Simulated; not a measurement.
**VCl2O (model structure) sheet: optical absorption**

A sheet has no bulk dielectric constant, so the results for VCl2O (model structure) are given per area. The cell was made here by substitution or stacking, whether or not such a phase is known.

Program: an electronic-structure code. Level of theory: DFT, PBE, plane-wave PAW, default files, scalar-relativistic, independent-particle optical response without local fields. Results are calculated unless marked as measured.

## 1. The structure

The cell holds 4 atoms: 1 V, 2 Cl and 1 O. Cell: a = 3.858 Å, b = 4.517 Å, c = 30.038 Å, α = 90.0°, β = 90.0°, γ = 90.0°. All F replaced by Cl in a single layer of VOF2. Vacuum lies along c. The height across the vacuum is the one that the program set for its solve, not the one typed.

## 2. Relaxation

Spectra hang on bond lengths, so the cell is first brought to its minimum.

This step: DFT, PBE, plane-wave PAW, default files, scalar-relativistic, relaxation.

File input.yaml:

```yaml
crystal:
  lattice:
    - [3.85763813, 0.0, 0.0]
    - [0.0, 4.51696627, 0.0]
    - [0.0, 0.0, 18.50886017]
  atoms:
    - { symbol: V, position: [0.0, 0.5, 0.5], spin: 2.0 }
    - { symbol: Cl, position: [0.49996547, 0.5, 0.41573972] }
    - { symbol: Cl, position: [0.50003453, 0.5, 0.58426028] }
    - { symbol: O, position: [0.0, 0.0, 0.5] }
  periodic: [true, true, false]
magnetization:
  spin_polarized: true
kpoints:
  mp_grid: { grid: [7, 6, 1] }
scf:
  occupations: { method: fermi_dirac, width: 0.05 }
hamiltonian:
  xc: pbe
  pseudopotentials: { kind: paw }
output:
  forces: true
  stress: true
relax:
  f_tol: 0.02
  max_steps: 50
  cell: {}
```

The run is started by

```
$ dft run input.yaml --threads 4 --pin off --max-ram 8192MiB --backend cpu --events-out ev --progress --plain --runs-dir out
```

Numbers of over 12 decimals in the logs are rounded to 6 here.

Log:

```text
Warning: crystal.periodic: the lattice vector that does not repeat stood 0.000° off the slab's normal, 18.509 Å along it as the deck builds it. The run solves the slab on a vector along the normal, 30.038 Å long, with every atom where it was (on the deck's vector they left 15.39 Å outside them, and the widest stretch free of ions among them is 1.56 Å). A fractional position that the run reports is one of the run's ce [...]
crystal.periodic: the lattice vector that does not repeat stood 0.000° off the slab's normal, 18.509 Å along it as the deck builds it. The run solves the slab on a vector along the normal, 30.038 Å long, with every atom where it was (on the deck's vector they left 15.39 Å outside them, and the widest stretch free of ions among them is 1.56 Å). A fractional position that the run reports is one of the run's cell, which [...]
Engine: dft, x86_64-unknown-linux-gnu
Pseudopotentials: kind: paw
Pseudopotential: V, paw, valence charge 13, recommended cutoff 420 eV (normal), V.paw
Pseudopotential: Cl, paw, valence charge 7, recommended cutoff 420 eV (normal), Cl.paw
Pseudopotential: O, paw, valence charge 6, recommended cutoff 420 eV (normal), O.paw
Functional definition: PBE
  parameter kappa = 0.804
  parameter beta = 0.066725
  exchange = pbe_x(kappa = kappa, mu = beta*pi^2/3)
  correlation = pbe_c(beta = beta)
Crystal: 4 atoms, lattice volume = 523.411 Å³
Basis set: ecut = 420 eV, 10251 PW (Γ), exchange–correlation on 54×64×432 points (8 copies of the dense FFT grid, shifted against one another)
Bands: 22, of which v1, the nominal top of the filled ones, is band 17 counted from 1 (16 counted from 0)
Symmetry: 4 space group operations
Space group: P2/m (ITA 10), of the structure as read, at distance tolerance 8.1e-5 Å
Magnetic group: BNS 10.42 (UNI 49), of the structure as read, at distance tolerance 8.1e-5 Å
k-points: 16 of 42
Non-local potential: V, projectors of the file, l = 0: 3, l = 1: 2, l = 2: 3, l = 3: 1
Non-local potential: Cl, projectors of the file, l = 0: 2, l = 1: 2, l = 2: 2
Non-local potential: O, projectors of the file, l = 0: 2, l = 1: 2, l = 2: 1
PAW form: soft (Blöchl's): semilocal exchange-correlation on the pseudo side does not see the compensation charge
PAW one-centre angular grid: V, 590 points (default); XC on 64 Gauss nodes
PAW one-centre angular grid: Cl, 110 points (default); XC on 64 Gauss nodes
PAW one-centre angular grid: O, 110 points (default); XC on 64 Gauss nodes
Initial density: superposition of atomic densities (neutral atoms: chi_scale 0, normalization atom)
Starting moments: Σ|m| = 2 μB on 1 of 4 sites
Initial wavefunctions: pseudopotential atomic-orbital guess
Functional: x = pbe(κ = 0.804, μ = 0.219515), c = pbe(β = 0.066725)
SCF iter   1: F=—  HF=-5641.993623 eV  |F-HF|=—  |Δ(HF+E_count)|=         —  Δρ=2.67e-2 (↑2.67e-2 ↓2.10e-2)  dr2=1.52e1  dr2_m=3.14e-1  M=1.000 μB ∫|m|=1.747 μB  β_m=0.30  ethr=3.10e-3  ⟨swp⟩=11.2  Hψ=4518  notcnv=0
Mixer restart at iter 1: flushing history
preconditioner: auto → LDOS  [metal: Δε(μ)=0.018 eV  Ē_g=7.561 eV  σ=0.050 eV  W_gap=0.09  n_scr=44 (ndim 8)  ℏωp=7.8 eV  f_vac=0.788  D(μ)=4.09/eV (n_scr^D=10)]
spin=Collinear: LDOS preconditioning applied to the charge; magnetization (m = ρ↑ − ρ↓) channel mixes plain (no charge-response kernel on spin).
SCF iter   2: F=—  HF=-5640.239685 eV  |F-HF|=—  |Δ(HF+E_count)|=    1.75e0  Δρ=1.38e-2 (↑1.38e-2 ↓1.21e-2)  dr2=4.31e0  dr2_m=1.77e-1  M=1.000 μB ∫|m|=1.868 μB  β_m=0.46  ethr=3.10e-3  ⟨swp⟩=2.4  Hψ=1536  notcnv=0  defer=16
SCF iter   3: F=—  HF=-5639.923477 eV  |F-HF|=—  |Δ(HF+E_count)|=   3.16e-1  Δρ=1.08e-2 (↑1.08e-2 ↓3.20e-3)  dr2=7.40e-1  dr2_m=1.69e-1  M=1.001 μB ∫|m|=2.273 μB  β_m=0.68  ethr=3.10e-3  ⟨swp⟩=3.1  Hψ=1453  notcnv=0  defer=16
SCF iter   4: F=—  HF=-5639.934203 eV  |F-HF|=—  |Δ(HF+E_count)|=   1.07e-2  Δρ=3.68e-3 (↑2.92e-3 ↓3.68e-3)  dr2=2.03e-1  dr2_m=1.64e-2  M=1.000 μB ∫|m|=2.250 μB  β_m=0.65  ethr=2.24e-3  ⟨swp⟩=2.9  Hψ=1386  notcnv=0  defer=12
SCF iter   5: F=—  HF=-5639.961676 eV  |F-HF|=—  |Δ(HF+E_count)|=         —  Δρ=3.72e-3 (↑3.72e-3 ↓3.13e-3)  dr2=7.56e-3  dr2_m=5.38e-2  M=1.000 μB ∫|m|=2.618 μB  β_m=0.65  ethr=6.15e-4  ⟨swp⟩=2.9  Hψ=1295  notcnv=0  defer=16
SCF iter   6: F=—  HF=-5639.958275 eV  |F-HF|=—  |Δ(HF+E_count)|=   3.40e-3  Δρ=2.32e-3 (↑2.32e-3 ↓1.29e-3)  dr2=8.81e-3  dr2_m=1.47e-2  M=1.000 μB ∫|m|=2.713 μB  β_m=0.82  ethr=2.29e-5  ⟨swp⟩=2.7  Hψ=1515  notcnv=0  defer=16
SCF iter   7: F=—  HF=-5639.955073 eV  |F-HF|=—  |Δ(HF+E_count)|=   3.20e-3  Δρ=5.65e-4 (↑5.65e-4 ↓2.19e-4)  dr2=3.60e-3  dr2_m=1.86e-4  M=1.000 μB ∫|m|=2.757 μB  β_m=0.76  ethr=2.29e-5  ⟨swp⟩=2.4  Hψ=1429  notcnv=0  defer=16
SCF iter   8: F=—  HF=-5639.955481 eV  |F-HF|=—  |Δ(HF+E_count)|=   4.08e-4  Δρ=2.52e-4 (↑2.52e-4 ↓1.80e-4)  dr2=1.16e-3  dr2_m=3.38e-5  M=1.000 μB ∫|m|=2.758 μB  β_m=0.88  ethr=1.09e-5  ⟨swp⟩=1.9  Hψ=989  notcnv=0  defer=16
SCF iter   9: F=—  HF=-5639.955689 eV  |F-HF|=—  |Δ(HF+E_count)|=   2.09e-4  Δρ=1.08e-4 (↑1.08e-4 ↓8.41e-5)  dr2=2.31e-4  dr2_m=6.89e-6  M=1.000 μB ∫|m|=2.753 μB  β_m=0.84  ethr=3.50e-6  ⟨swp⟩=2.3  Hψ=1109  notcnv=0  defer=16
SCF iter  10: F=—  HF=-5639.955719 eV  |F-HF|=—  |Δ(HF+E_count)|=   2.95e-5  Δρ=2.78e-5 (↑2.78e-5 ↓2.03e-5)  dr2=8.53e-6  dr2_m=1.64e-6  M=1.000 μB ∫|m|=2.749 μB  β_m=0.84  ethr=6.99e-7  ⟨swp⟩=2.3  Hψ=1131  notcnv=0  defer=16
SCF iter  11: F=—  HF=-5639.955880 eV  |F-HF|=—  |Δ(HF+E_count)|=   1.61e-4  Δρ=2.20e-5 (↑2.20e-5 ↓8.63e-6)  dr2=5.90e-6  dr2_m=3.22e-7  M=1.000 μB ∫|m|=2.747 μB  β_m=0.81  ethr=2.58e-8  ⟨swp⟩=2.8  Hψ=1454  notcnv=0  defer=16
SCF iter  12: F=—  HF=-5639.955881 eV  |F-HF|=—  |Δ(HF+E_count)|=   7.59e-7  Δρ=8.37e-6 (↑8.37e-6 ↓7.89e-6)  dr2=1.67e-6  dr2_m=6.02e-8  M=1.000 μB ∫|m|=2.748 μB  β_m=0.91  ethr=1.79e-8  ⟨swp⟩=1.7  Hψ=874  notcnv=0  defer=16
SCF iter  13: F=—  HF=-5639.955882 eV  |F-HF|=—  |Δ(HF+E_count)|=   4.95e-7  Δρ=3.62e-6 (↑3.62e-6 ↓2.04e-6)  dr2=5.54e-8  dr2_m=2.61e-8  M=1.000 μB ∫|m|=2.748 μB  β_m=0.95  ethr=5.05e-9  ⟨swp⟩=2.2  Hψ=1103  notcnv=0  defer=16
SCF iter  14: F=—  HF=-5639.955882 eV  |F-HF|=—  |Δ(HF+E_count)|=   7.64e-8  Δρ=4.01e-6 (↑4.01e-6 ↓8.28e-7)  dr2=1.53e-7  dr2_m=1.30e-8  M=1.000 μB ∫|m|=2.748 μB  β_m=0.92  ethr=1.68e-10  ⟨swp⟩=3.0  Hψ=1424  notcnv=0  defer=16
SCF iter  15: F=-5639.955882 eV  HF=-5639.955882 eV  |F-HF|=3.76e-9  |Δ(HF+E_count)|=   1.58e-9  Δρ=3.43e-7 (↑3.43e-7 ↓1.61e-7)  dr2=8.54e-10  dr2_m=1.78e-10  M=1.000 μB ∫|m|=2.748 μB  ethr=1.68e-10  ⟨swp⟩=3.0  Hψ=2455  notcnv=0
[...]
relax step   5: F+E_penalty+E_count = -5642.73577762 eV  Δ(F+E_penalty+E_count) = -3.844e-1 eV  max|allowed force component| = 5.970e-2 eV/Å  Δτ_max = 0.0320 Å  P = -1.955 N/m  Ω = 396.482 Å³  energy of the carried Pulay correction = +2.211e-2 eV  fix = [c, alpha, beta]  reactions: c -0.000 N/m; beta +0.000 N/m/rad  (9 SCF iters, dr2 threshold 4.00e-7 eV, accepted)
relax step   6: F+E_penalty+E_count = -5642.77685056 eV  Δ(F+E_penalty+E_count) = -4.107e-2 eV  max|allowed force component| = 8.906e-3 eV/Å  Δτ_max = 0.0423 Å  P = -0.042 N/m  Ω = 380.573 Å³  energy of the carried Pulay correction = +2.532e-2 eV  fix = [c, alpha, beta]  reactions: c +0.000 N/m; beta -0.000 N/m/rad  (8 SCF iters, dr2 threshold 4.00e-7 eV, accepted)
relax step   7: F+E_penalty+E_count = -5642.77905408 eV  Δ(F+E_penalty+E_count) = -2.204e-3 eV  max|allowed force component| = 1.496e-2 eV/Å  Δτ_max = 0.0056 Å  P = -0.013 N/m  Ω = 378.339 Å³  energy of the carried Pulay correction = +2.578e-2 eV  fix = [c, alpha, beta]  reactions: c -0.000 N/m; beta +0.000 N/m/rad  (6 SCF iters, dr2 threshold 3.05e-7 eV, accepted)
relax step   8: F+E_penalty+E_count = -5642.77236328 eV  Δ(F+E_penalty+E_count) = +6.691e-3 eV  max|allowed force component| = 1.557e-2 eV/Å  Δτ_max = 0.0000 Å  P = -0.104 N/m  Ω = 378.339 Å³  fix = [c, alpha, beta]  reactions: c -0.000 N/m; beta +0.000 N/m/rad  stress off target by 1.10e-1 N/m on what of the cell is left free  SCF on the basis re-selected at this cell (its energy is not comparable with the rows above)  (10 SCF iters)
relax step   9: F+E_penalty+E_count = -5642.77275484 eV  Δ(F+E_penalty+E_count) = -3.916e-4 eV  max|allowed force component| = 2.466e-2 eV/Å  Δτ_max = 0.0080 Å  P = -0.067 N/m  Ω = 377.117 Å³  energy of the carried Pulay correction = +2.628e-4 eV  fix = [c, alpha, beta]  reactions: c -0.000 N/m; beta +0.000 N/m/rad  (7 SCF iters, dr2 threshold 1.76e-8 eV, accepted)
relax step  10: F+E_penalty+E_count = -5642.77283521 eV  Δ(F+E_penalty+E_count) = -8.036e-5 eV  max|allowed force component| = 9.409e-5 eV/Å  Δτ_max = 0.0029 Å  P = +0.003 N/m  Ω = 377.082 Å³  energy of the carried Pulay correction = +2.680e-4 eV  fix = [c, alpha, beta]  reactions: c +0.000 N/m; beta -0.000 N/m/rad  (6 SCF iters, dr2 threshold 3.80e-8 eV, accepted)
iter 1 solved again at ethr=3.64e-7 eV; its pass at ethr=3.10e-3 eV (dr2=1.20e-4 eV) is discarded
SCF iter   1: F=—  HF=-5642.772569 eV  |F-HF|=—  |Δ(HF+E_count)|=         —  Δρ=4.52e-6 (↑4.52e-6 ↓4.30e-6)  dr2=1.33e-7  dr2_m=8.83e-10  M=1.000 μB ∫|m|=1.322 μB  β_m=0.65  ethr=3.64e-7  ⟨swp⟩=4.9  Hψ=7614  notcnv=0
eigensolver tolerance schedule: the retry pair's looser diagonalisation over-reported the residual by 904.16 of it (diagonalisation noise at 0.12 of the residual, at the tolerance the schedule requests for it); recorded, not acted on — ethr = c·dr2/N_el stays at c = 1.0e-1
preconditioner: auto → LDOS  [metal: Δε(μ)=0.077 eV  Ē_g=9.335 eV  σ=0.050 eV  W_gap=0.35  n_scr=14 (ndim 8)  ℏωp=9.6 eV  f_vac=0.781  D(μ)=1.89/eV (n_scr^D=8)]
spin=Collinear: LDOS preconditioning applied to the charge; magnetization (m = ρ↑ − ρ↓) channel mixes plain (no charge-response kernel on spin).
SCF iter   2: F=—  HF=-5642.772552 eV  |F-HF|=—  |Δ(HF+E_count)|=   1.67e-5  Δρ=3.53e-6 (↑3.53e-6 ↓3.38e-6)  dr2=1.61e-7  dr2_m=7.11e-10  M=1.000 μB ∫|m|=1.322 μB  β_m=0.30  ethr=4.02e-10  ⟨swp⟩=4.2  Hψ=1975  notcnv=0
SCF iter   3: F=—  HF=-5642.772552 eV  |F-HF|=—  |Δ(HF+E_count)|=   6.39e-8  Δρ=1.74e-6 (↑1.65e-6 ↓1.74e-6)  dr2=8.91e-9  dr2_m=3.28e-10  M=1.000 μB ∫|m|=1.322 μB  β_m=0.65  ethr=4.02e-10  ⟨swp⟩=2.0  Hψ=1086  notcnv=0
SCF iter   4: F=—  HF=-5642.772552 eV  |F-HF|=—  |Δ(HF+E_count)|=   1.00e-7  Δρ=5.83e-7 (↑5.83e-7 ↓5.78e-7)  dr2=3.87e-9  dr2_m=5.34e-11  M=1.000 μB ∫|m|=1.322 μB  β_m=0.58  ethr=2.70e-11  ⟨swp⟩=3.0  Hψ=1529  notcnv=0
SCF iter   5: F=—  HF=-5642.772552 eV  |F-HF|=—  |Δ(HF+E_count)|=   4.20e-9  Δρ=2.35e-7 (↑2.35e-7 ↓2.28e-7)  dr2=5.66e-10  dr2_m=1.43e-11  M=1.000 μB ∫|m|=1.322 μB  β_m=0.75  ethr=1.17e-11  ⟨swp⟩=2.1  Hψ=1095  notcnv=0
SCF iter   6: F=—  HF=-5642.772552 eV  |F-HF|=—  |Δ(HF+E_count)|=   1.64e-9  Δρ=9.44e-8 (↑9.44e-8 ↓8.28e-8)  dr2=1.02e-10  dr2_m=1.73e-12  M=1.000 μB ∫|m|=1.322 μB  β_m=0.71  ethr=1.71e-12  ⟨swp⟩=3.2  Hψ=1489  notcnv=0
SCF iter   7: F=—  HF=-5642.772552 eV  |F-HF|=—  |Δ(HF+E_count)|=   1.10e-9  Δρ=3.41e-8 (↑3.41e-8 ↓2.22e-8)  dr2=1.17e-11  dr2_m=2.36e-13  M=1.000 μB ∫|m|=1.322 μB  β_m=0.79  ethr=1.00e-12  ⟨swp⟩=2.1  Hψ=1014  notcnv=0
SCF iter   8: F=-5642.772552 eV  HF=-5642.772552 eV  |F-HF|=1.06e-10  |Δ(HF+E_count)|=  3.81e-10  Δρ=4.07e-8 (↑4.07e-8 ↓2.78e-8)  dr2=1.97e-11  dr2_m=1.65e-13  M=1.000 μB ∫|m|=1.322 μB  ethr=1.00e-12  ⟨swp⟩=6.6  Hψ=3810  notcnv=0
SCF 11 converged in 8 iterations: F = -5642.772552 eV  dr2 = 1.97e-11
relax step  11: F+E_penalty+E_count = -5642.77255246 eV  Δ(F+E_penalty+E_count) = +2.827e-4 eV  max|allowed force component| = 9.979e-5 eV/Å  Δτ_max = 0.0000 Å  P = -0.001 N/m  Ω = 377.082 Å³  fix = [c, alpha, beta]  reactions: c -0.000 N/m; beta +0.000 N/m/rad  stress off target by 2.05e-3 N/m on what of the cell is left free  SCF on the basis re-selected at this cell (its energy is not comparable with the rows above)  (8 SCF iters)
basis re-selected at this cell: Δ(F+E_penalty+E_count) = +2.827e-4 eV, ΔP = -0.004 N/m vs the last step (what re-selecting the basis moved, of the pressure what is left beyond the Pulay correction that the steps carried, after the strain that the cell walked since its last selection, with what the two solves' SCF thresholds leave and, on support functions, any second-order correction that the steps lacked; it is no m [...]
SCF converged after 8 iterations
Magnetization: 1.0000 μB (17.0000 up, 16.0000 down)
Absolute magnetization: 1.3217 μB (∫|ρ↑−ρ↓|, with the PAW one-centre terms)
Spin contamination: 0.0203 ħ² per cell (⟨S²⟩ above its minimum at these occupations)
Per-site moments (μB) at R_I (Å): [(0.783941, 0.742781), (-0.010421, 0.990984), (-0.010421, 0.990984), (-0.098691, 0.742781)]
Free energy (F): -5642.772552 eV
Harris-Foulkes:  -5642.772552 eV  (|F-HF|=1.06e-10)
Internal energy: -5642.757130 eV  (E = F + TS)
E sigma→0 (E₀):  -5642.764841 eV
Entropy (-TS):   -0.015422 eV (-3.856 meV/atom)
Fermi energy:    -6.357228 eV
--- Per-component energies (eV) ---
  E_band       = -727.617393
  E_kinetic    = 829.012838
  E_local      = -50721.197394  (includes V_loc(G=0)·N_el)
  E_nonlocal   = 56.301957
  E_hartree    = 24915.987387
  E_xc         = -416.560292
  E_vxc        = -500.911691  (∫ρ·V_xc dr)
  E_paw        = -2586.800434  (= ΣΔE_a)
  E_vpaw       = -222.800900  (= ΣTr[D̂ρ^β])
  E_aug_tail   = 0.002856  (compensation charges beyond the density's cutoff)
  E_ewald      = 22280.495952
  E_smearing   = -0.015422  (= −TS)
  E_closure    = -0.000000  (closes the sum)
  Σ components = -5642.772552   (vs F -5642.772552, Δ=0.00e0)
--- Forces (eV/Å), atoms counted from 1 ---
  atom   1  V      0.00000000     0.00000000     0.00000000
  atom   2  Cl     0.00000010     0.00000000     0.00009979
  atom   3  Cl    -0.00000010     0.00000000    -0.00009979
  atom   4  O      0.00000000     0.00000000     0.00000000
  max |Σ_I F_I| component: 1.32e-23 eV/Å
--- 2D stress c σ (N/m, compression-positive) ---
       -0.002046       0.000000      -0.000000
        0.000000      -0.000734       0.000000
       -0.000000       0.000000      -0.000000
  P = ½ c Tr σ = -0.0014 N/m
--- Relaxed structure (9 steps of the walk, 9 accepted, 2 SCFs on fresh bases) ---
  F+E_penalty+E_count = -5642.77255246 eV   max|allowed force component| = 9.979e-5 eV/Å   (the final SCF, on the basis selected at the relaxed cell)
  cell:  # Å, volume = 377.0818 Å³
    - [3.485731, 0, 0]
    - [0, 3.601365, 0]
    - [0, 0, 30.038247]
  atoms:
    - { symbol: V, position: [0, 0.5, 0.308088] }
    - { symbol: Cl, position: [0.500000, 0.5, 0.253044] }
    - { symbol: Cl, position: [0.500000, 0.5, 0.363133] }
    - { symbol: O, position: [0, 0, 0.308088] }
```

The job ended after 55 s (4 threads of Intel Xeon Platinum 8488C (Sapphire Rapids), shared host; peak memory 1.1 GiB).

With the open boundary the program solves in a cell lengthened to 30.0 Å along the normal; volumes below are of that cell.

Relaxation path:

```csv
step,energy less that of the first step (eV),largest force component (eV/Å),volume (Å³)
1,0.0000,0.3557,523.41
2,-0.8629,0.0596,488.35
3,-1.7040,0.0046,455.04
4,-2.3955,0.1193,425.95
5,-2.7799,0.0597,396.48
6,-2.8210,0.0089,380.57
7,-2.8232,0.0150,378.34
8*,-2.8165,0.0156,378.34
9,-2.8169,0.0247,377.12
10,-2.8170,0.0001,377.08
11*,-2.8167,0.0001,377.08
```

Relaxation steps marked * repeat the geometry before them on a plane-wave basis chosen anew for their cell, so energy and pressure can jump there.

The run keeps the 4 symmetry operations that it works with, so distortions that break them were not tested.

```csv
cell as run,before,after,change
a (Å),3.858,3.486,-9.6 %
b (Å),4.517,3.601,-20.3 %
```

The atoms that moved most (Å, along periodic axes as changes of fractional coordinates times the final cell, across vacuum about the mean position):

```csv
atom,dx,dy,dz,length
Cl3,0.000,0.000,0.094,0.094
Cl2,0.000,0.000,-0.094,0.094
```

The relaxed structure:

```xyz
4
Lattice="3.4857 0.0000 0.0000 0.0000 3.6014 0.0000 0.0000 0.0000 30.0382" Properties=species:S:1:pos:R:3
V     0.0000    1.8007    9.2544
Cl    1.7429    1.8007    7.6010
Cl    1.7429    1.8007   10.9079
O     0.0000    0.0000    9.2544
```

The relaxation ends with a largest force component of 1.0e-4 eV/Å.

[end of part 1 of 2]

[Logs are printed without paths, hosts, clocks, repeated set-up lines and the standing remarks that a program may print on its own settings, such as how far it seeks lower states.]

[Hosts, paths, dates, database ids (printed as entryN), source tags and the programs' standing remarks are cut or masked in the printed files.]
